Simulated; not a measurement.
# Optical spectrum of CuRhS2 (model structure), level by level

Aim: to see which settings the spectrum of CuRhS2 (model structure) depends on, and what each costs. The cell was made here by substitution or stacking, whether or not such a phase is known. It was built so: All O replaced by S in the R-3m structure of CuRhO2.

Program: an electronic-structure code. Level of theory: DFT, PBE, plane-wave PAW, default files, scalar-relativistic, independent-particle optical response without local fields. Results are calculated unless marked as measured.

Report form: the programs' logs are mostly left out.

## (1) Set-up

It takes space group R-3m (No. 166, trigonal). Conventional cell: a = 3.607 Å, b = 3.607 Å, c = 20.133 Å, α = 90.00°, β = 90.00°, γ = 120.00°. Rh has 6 S at 2.36 Å nearest. Nearest to Cu lie 2 S at 2.23 Å. Nearest to S lie 1 Cu at 2.23 Å and 3 Rh at 2.36 Å. All O replaced by S in the R-3m structure of CuRhO2. Farther neighbours and most contacts between anions are not listed.

Structure file:

```cif
data_structure
_symmetry_space_group_name_H-M 'P 1'
_symmetry_Int_Tables_number 1
_cell_length_a 7.0266
_cell_length_b 7.0266
_cell_length_c 7.0266
_cell_angle_alpha 29.742
_cell_angle_beta 29.742
_cell_angle_gamma 29.742
_cell_volume 75.60
loop_
_atom_site_label
_atom_site_type_symbol
_atom_site_fract_x
_atom_site_fract_y
_atom_site_fract_z
_atom_site_occupancy
Rh1 Rh 0.50000 0.50000 0.50000 1
Cu2 Cu 0.00000 0.00000 0.00000 1
S3 S 0.88900 0.88900 0.88900 1
S4 S 0.11100 0.11100 0.11100 1
```

## (2) Relaxation

Spectra hang on bond lengths, so the cell is first brought to its minimum.

This step: DFT, PBE, plane-wave PAW, default files, scalar-relativistic, relaxation.

Input file input.yaml:

```yaml
crystal:
  lattice:
    - [1.8033436, 1.04116091, 6.71097947]
    - [-1.8033436, 1.04116091, 6.71097947]
    - [0.0, -2.08232182, 6.71097947]
  atoms:
    - { symbol: Rh, position: [0.5, 0.5, 0.5] }
    - { symbol: Cu, position: [0.0, 0.0, 0.0] }
    - { symbol: S, position: [0.889, 0.889, 0.889] }
    - { symbol: S, position: [0.111, 0.111, 0.111] }
kpoints:
  mp_grid: { grid: [7, 7, 7] }
scf:
  occupations: { method: fermi_dirac, width: 0.05 }
hamiltonian:
  xc: pbe
  pseudopotentials: { kind: paw }
output:
  forces: true
  stress: true
relax:
  f_tol: 0.02
  max_steps: 50
  cell: {}
```

Started as:

```
$ dft run input.yaml --threads 2 --pin off --max-ram 5120MiB --backend cpu --events-out ev --progress --plain --runs-dir out
```

Elapsed: 12 s, on 2 threads of Arm Neoverse V2, shared host; peak memory 0.41 GiB.

Relaxation path:

```tsv
step	energy less that of the first step (eV)	largest force component (eV/Å)	pressure (GPa)	volume (Å³)
1	0.0000	1.1539	-0.70	75.60
2	-0.0678	0.2735	-1.16	74.60
3	-0.0859	0.0087	0.04	73.97
4	-0.0862	0.0008	0.02	74.10
5*	-0.0857	0.0006	0.02	74.10
```

Relaxation steps marked * repeat the geometry before them on a plane-wave basis chosen anew for their cell, so energy and pressure can jump there.

Forces are held to the 12 operations that the run works with; a distortion that breaks them can't arise in this run.

```tsv
conventional cell, symmetrised	before	after	change
a (Å)	3.607	3.586	-0.6 %
b (Å)	3.607	3.586	-0.6 %
c (Å)	20.133	19.960	-0.9 %
volume (Å³/atom)	18.90	18.52	-2.0 %
```

The atoms that moved most (Å, as changes of fractional coordinates times the final cell):

```tsv
atom	dx	dy	dz	length
S3	0.000	0.000	0.066	0.066
S4	0.000	0.000	-0.066	0.066
```

Final coordinates:

```cif
data_structure
_symmetry_space_group_name_H-M 'P 1'
_symmetry_Int_Tables_number 1
_cell_length_a 6.9679
_cell_length_b 6.9679
_cell_length_c 6.9679
_cell_angle_alpha 29.823
_cell_angle_beta 29.823
_cell_angle_gamma 29.823
_cell_volume 74.10
loop_
_atom_site_label
_atom_site_type_symbol
_atom_site_fract_x
_atom_site_fract_y
_atom_site_fract_z
_atom_site_occupancy
Rh1 Rh 0.50000 0.50000 0.50000 1
Cu2 Cu 0.00000 0.00000 0.00000 1
S3 S 0.89231 0.89231 0.89231 1
S4 S 0.10769 0.10769 0.10769 1
```

The relaxation ends with a largest force component of 6.0e-4 eV/Å and a pressure of 0.02 GPa.

## (3) Spectrum

With the density converged, the vertical transitions are summed over the zone.

This step: DFT, PBE, plane-wave PAW, default files, scalar-relativistic, independent-particle optical response without local fields.

Input file input.yaml:

```yaml
crystal:
  lattice:
    - [1.793032058, 1.0352075413, 6.6532239887]
    - [-1.793032058, 1.0352075413, 6.6532239887]
    - [0.0, -2.0704150827, 6.6532239887]
  atoms:
    - { symbol: Rh, position: [0.5, 0.5, 0.5] }
    - { symbol: Cu, position: [0.0, 0.0, 0.0] }
    - { symbol: S, position: [0.892307537, 0.892307537, 0.892307537] }
    - { symbol: S, position: [0.107692463, 0.107692463, 0.107692463] }
kpoints:
  mp_grid: { grid: [7, 7, 7] }
scf:
  occupations: { method: fixed }
hamiltonian:
  xc: pbe
  pseudopotentials: { kind: paw }
output:
  optics:
    e_range: [0, 20]
    de: 0.05
    sigma: 0.15
    nscf_kmesh: { grid: [10, 10, 10] }
    bands: auto
```

Run time: 3.2 min. Hardware: 2 threads; peak memory 2.4 GiB.

Read-outs, printed or worked out from the files:

- electronic dielectric constant ε∞, mean over x, y and z (by symmetry where fewer were run): 14.80
- absorption onset, first axis (α over 10⁴ cm⁻¹, or the direct gap if that lies higher): 1.040 eV
- main peak of Im epsilon, first axis: 2.363 eV
- photocurrent from vertical transitions in a film 500 nm thick on a perfect mirror (two passes), AM1.5G, no front reflection, all carriers collected: 45.59 mA/cm²
- least direct gap on the mesh: 1.040 eV
- bands summed: 111
- spectra valid up to: 54.1882 eV
- program's estimate of the k-sum error in Im epsilon: 0.14 %
- electrons in the f-sum: 31.17

The Im ε has structure finer than the step of the table below, so its rows give means over 0.5 eV, whole bins alone (the curve runs from 0 to 20 eV). Peaks (eV: height): E ∥ x or y 2.35: 20.1; E ∥ z 1.55: 15.1, 2.40: 11.2, 3.35: 11.9, 5.10: 8.61.

Im ε against photon energy; means over each step:

```tsv
photon energy (eV)	E ∥ x or y	E ∥ z
0.5	0.00114	0.00604
1.0	1.21	4.67
1.5	7.53	13.7
2.0	16.2	9.98
2.5	18.2	10.4
3.0	13.3	9.62
3.5	10.1	10.4
4.0	8.83	9.47
4.5	8.65	6.41
5.0	8.20	7.32
5.5	4.19	7.66
6.0	2.80	6.01
6.5	2.90	6.31
7.0	3.83	6.46
7.5	3.81	5.57
8.0	4.05	4.92
8.5	4.04	4.56
9.0	3.83	4.35
9.5	3.24	4.73
10.0	3.01	3.76
10.5	2.79	3.31
11.0	3.63	3.47
11.5	4.34	2.67
12.0	3.67	1.92
12.5	3.09	1.87
13.0	2.60	1.73
13.5	2.59	2.05
14.0	2.13	1.88
14.5	1.77	1.74
15.0	1.54	1.70
15.5	1.31	1.34
16.0	1.10	1.09
16.5	0.962	0.987
17.0	0.847	0.868
17.5	0.704	0.796
18.0	0.668	0.841
18.5	0.629	0.778
19.0	0.568	0.586
19.5	0.526	0.463
```

## (4) All-electron LAPW

The same functional with all electrons and no frozen core.

This step: DFT, PBE, all-electron LAPW, scalar-relativistic, independent-particle optical response without local fields.

input.yaml, as its differences from that of step 3:

```diff
@@ -16,3 +16,3 @@
   xc: pbe
-  pseudopotentials: { kind: paw }
+  pseudopotentials: { kind: all_electron, lapw: {} }
 output:
@@ -22,3 +22,3 @@
     sigma: 0.15
-    nscf_kmesh: { grid: [10, 10, 10] }
-    bands: auto
+    nscf_kmesh: { grid: [13, 13, 13] }
+    bands: { spectra_wanted_up_to: 20 }
```

Run time: 5.3 min. Hardware: 2 threads; peak memory 1.7 GiB.

This step gave:

```
electronic dielectric constant ε∞, mean over x, y and z (by symmetry where fewer were run) : 14.75
least direct gap on the mesh                                                               : 1.074 eV
bands summed                                                                               : 87
spectra valid up to                                                                        : 34.36 eV
electrons in the f-sum                                                                     : 28.25
```

The sum runs over mesh points 0.16 Å⁻¹ apart with no interpolation, so peaks are partly noise of the mesh and static values carry its error.

The runs together, line E ∥ x or y. The Im ε, E ∥ x or y by photon energy; read off at these points:

```tsv
photon energy (eV)	base run	all-electron LAPW
0.50	0	0
1.00	0.903	1.04
1.50	7.49	7.71
2.00	16.8	16.6
2.30	19.8	19.6
2.35	20.1	19.6
2.50	18.9	18.8
3.00	13.2	13.2
3.50	9.82	9.78
4.00	9.06	9.09
4.50	8.65	8.69
5.00	8.66	8.53
5.50	3.95	3.96
6.00	2.64	2.53
6.50	2.87	2.81
7.00	3.83	3.97
7.50	3.63	3.68
8.00	3.99	3.85
8.50	3.97	3.98
9.00	3.90	3.73
9.50	3.25	3.28
10.00	3.01	2.98
10.50	2.74	2.66
11.00	3.68	3.77
11.50	4.44	4.24
12.00	3.56	3.41
12.50	3.08	3.08
13.00	2.59	2.60
13.50	2.64	2.52
14.00	2.10	2.09
14.50	1.76	1.76
15.00	1.54	1.47
15.50	1.31	1.37
16.00	1.10	1.12
16.50	0.936	0.956
17.00	0.851	0.858
17.50	0.706	0.708
18.00	0.675	0.679
18.50	0.633	0.658
19.00	0.569	0.571
19.50	0.527	0.523
20.00	0.514	0.513
```

ε∞ goes from 14.8 to 14.7 and the least direct gap goes from 1.04 to 1.07 eV, at 1.7 times the base run's time. This run lacks the estimate for the higher bands; the summed bands alone gave 14.8 in the other. Part of this change is the error of a sum at mesh points without interpolation, not the method.

## (5) Functional revpbe

The geometry of step 3 again, with the functional changed.

This step: DFT, revPBE, plane-wave PAW, default files, scalar-relativistic, independent-particle optical response without local fields.

input.yaml, as its differences from that of step 4:

```diff
@@ -15,4 +15,4 @@
 hamiltonian:
-  xc: pbe
-  pseudopotentials: { kind: all_electron, lapw: {} }
+  xc: revpbe
+  pseudopotentials: { kind: paw }
 output:
@@ -22,3 +22,3 @@
     sigma: 0.15
-    nscf_kmesh: { grid: [13, 13, 13] }
-    bands: { spectra_wanted_up_to: 20 }
+    nscf_kmesh: { grid: [10, 10, 10] }
+    bands: auto
```

Total energies of two functionals don't compare.

It took 3.6 min on 2 threads; peak memory 2.4 GiB; 5.4 min of CPU time.

Numbers from this step:

```
electronic dielectric constant ε∞, mean over x, y and z (by symmetry where fewer were run)                                                          : 14.52
absorption onset, first axis (α over 10⁴ cm⁻¹, or the direct gap if that lies higher)                                                               : 1.069 eV
main peak of Im epsilon, first axis                                                                                                                 : 2.380 eV
photocurrent from vertical transitions in a film 500 nm thick on a perfect mirror (two passes), AM1.5G, no front reflection, all carriers collected : 44.39 mA/cm²
least direct gap on the mesh                                                                                                                        : 1.069 eV
bands summed                                                                                                                                        : 111
spectra valid up to                                                                                                                                 : 54.2673 eV
program's estimate of the k-sum error in Im epsilon                                                                                                 : 0.13 %
electrons in the f-sum                                                                                                                              : 31.18
```

The runs together, line E ∥ x or y. The Im ε, E ∥ x or y by photon energy; read off at these points:

```tsv
photon energy (eV)	base run	functional revpbe
0.0	0	0
1.0	0.903	0.691
2.0	16.8	16.4
2.4	20.0	19.9
3.0	13.2	13.1
4.0	9.06	8.91
5.0	8.66	8.87
6.0	2.64	2.59
7.0	3.83	3.66
8.0	3.99	3.96
9.0	3.90	3.94
10.0	3.01	3.02
11.0	3.68	3.53
11.5	4.44	4.45
12.0	3.56	3.68
13.0	2.59	2.61
14.0	2.10	2.16
15.0	1.54	1.55
16.0	1.10	1.10
17.0	0.851	0.870
18.0	0.675	0.677
19.0	0.569	0.572
20.0	0.514	0.506
```

ε∞ goes from 14.8 to 14.5, the least direct gap goes from 1.04 to 1.07 eV, the onset goes from 1.04 to 1.07 eV and the main peak goes from 2.36 to 2.38 eV, at about the same cost.

## (6) Line width, 0.03 eV

Only the lines' width or shape changes, not the transitions.

This step: DFT, PBE, plane-wave PAW, default files, scalar-relativistic, independent-particle optical response without local fields.

input.yaml, as its differences from that of step 5:

```diff
@@ -15,3 +15,3 @@
 hamiltonian:
-  xc: revpbe
+  xc: pbe
   pseudopotentials: { kind: paw }
@@ -21,3 +21,3 @@
     de: 0.05
-    sigma: 0.15
+    sigma: 0.03
     nscf_kmesh: { grid: [10, 10, 10] }
```

It took 3.8 min on 2 threads; peak memory 2.4 GiB.

Numbers from this step:

```
electronic dielectric constant ε∞, mean over x, y and z (by symmetry where fewer were run)                                                          : 14.77
absorption onset, first axis (α over 10⁴ cm⁻¹, or the direct gap if that lies higher)                                                               : 1.040 eV
main peak of Im epsilon, first axis                                                                                                                 : 2.351 eV
photocurrent from vertical transitions in a film 500 nm thick on a perfect mirror (two passes), AM1.5G, no front reflection, all carriers collected : 45.59 mA/cm²
least direct gap on the mesh                                                                                                                        : 1.040 eV
spectra valid up to                                                                                                                                 : 54.5482 eV
program's estimate of the k-sum error in Im epsilon                                                                                                 : 0.39 %
electrons in the f-sum                                                                                                                              : 31.17
```

The runs together, line E ∥ x or y. The Im ε, E ∥ x or y by photon energy; read off at these points:

```tsv
photon energy (eV)	base run	line width, 0.03 eV
0.50	0	0
1.00	0.903	0.698
1.50	7.49	7.60
2.00	16.8	18.0
2.35	20.1	21.4
2.50	18.9	19.0
3.00	13.2	13.4
3.50	9.82	9.59
4.00	9.06	9.19
4.50	8.65	8.46
5.00	8.66	8.77
5.50	3.95	3.72
6.00	2.64	2.55
6.50	2.87	2.91
7.00	3.83	3.76
7.50	3.63	3.45
8.00	3.99	3.80
8.50	3.97	3.95
9.00	3.90	3.86
9.50	3.25	3.27
10.00	3.01	2.96
10.50	2.74	2.74
11.00	3.68	3.71
11.50	4.44	4.52
12.00	3.56	3.45
12.50	3.08	3.04
13.00	2.59	2.63
13.50	2.64	2.70
14.00	2.10	2.09
14.50	1.76	1.72
15.00	1.54	1.53
15.50	1.31	1.30
16.00	1.10	1.10
16.50	0.936	0.912
17.00	0.851	0.848
17.50	0.706	0.701
18.00	0.675	0.676
18.50	0.633	0.636
19.00	0.569	0.574
19.50	0.527	0.523
20.00	0.514	0.513
```

ε∞ stays at 14.8, the least direct gap stays at 1.04 eV, the onset stays at 1.04 eV and the main peak goes from 2.36 to 2.35 eV, at about the same cost.

## (7) A changed input

In this try the input is made faulty on purpose, to show what that does.

input.yaml, as its differences from that of step 6:

```diff
@@ -14,2 +14,3 @@
   occupations: { method: fixed }
+  max_iter: 50
 hamiltonian:
@@ -17,2 +18,3 @@
   pseudopotentials: { kind: paw }
+  hubbard: { sites: [{ species: Rh, l: f, u_eff: 4.0 }] }
 output:
@@ -21,3 +23,3 @@
     de: 0.05
-    sigma: 0.03
+    sigma: 0.15
     nscf_kmesh: { grid: [10, 10, 10] }
```

Wall time 0.11 s (2 threads); peak memory 0.09 GiB.

The run ended with an error.

The program's message: “Error: inconsistent input (hamiltonian.hubbard.sites[].l, hamiltonian.hubbard.sites[].shell): the file of Rh doesn't list 4f, and it can't be added: PBE doesn't bind the shell 4f of the free atom, who …”

The change that led to it: hamiltonian.hubbard.

The cure is to go back to the base run's input.

## (8) Cost and result

Missteps, static runs and runs along another axis are left out of this table.

Times are for 2 threads of Arm Neoverse V2, shared host. Results by setting:

```tsv
no.	run	electronic dielectric constant ε∞, mean over x, y and z (by symmetry where fewer were run)	least direct gap on the mesh (eV)	time	memory (GiB)
1	spectrum	14.80	1.040	3.2 min	2.4
2	all-electron LAPW (k not converged)	14.75	1.074	5.3 min	1.7
3	functional revpbe	14.52	1.069	3.6 min	2.4
4	line width, 0.03 eV	14.77	1.040	3.8 min	2.4
```

## (9) What came out

```json
{
  "electronic dielectric constant ε∞, mean over x, y and z (by symmetry where fewer were run) (independent particles)": "14.8",
  "absorption onset, first axis (α over 10⁴ cm⁻¹, or the direct gap if that lies higher)": "1.04 eV",
  "main peak of Im epsilon, first axis": "2.36 eV",
  "photocurrent from vertical transitions in a film 500 nm thick on a perfect mirror (two passes), AM1.5G, no front reflection, all carriers collected": "45.6 mA/cm²"
}
```

ε∞, missteps apart, moves most in “functional revpbe” (-2 %). It changes by under 1 % in “all-electron LAPW” and “line width, 0.03 eV”. Lines 0.15 eV wide carry a tail of absorption under the direct gap, past the threshold already at 0.99 eV. Across the runs of step 8 the electronic dielectric constant ε∞, mean over x, y and z (by symmetry where fewer were run) runs from 14.52 (functional revpbe) to 14.80 (spectrum), while the wall time spans a factor of 1.7. Excitons and phonon-assisted transitions are missing, and so are local fields; PBE gaps are as a rule too small, which pulls the onset down and ε∞ up. In the base run ε includes the program's bounded estimate of what the bands above those summed add.

[Logs are printed without paths, hosts, clocks, repeated set-up lines and the standing remarks that a program may print on its own settings, such as how far it seeks lower states.]

[Hosts, paths, dates, database ids (printed as entryN), source tags and the programs' standing remarks are cut or masked in the printed files.]
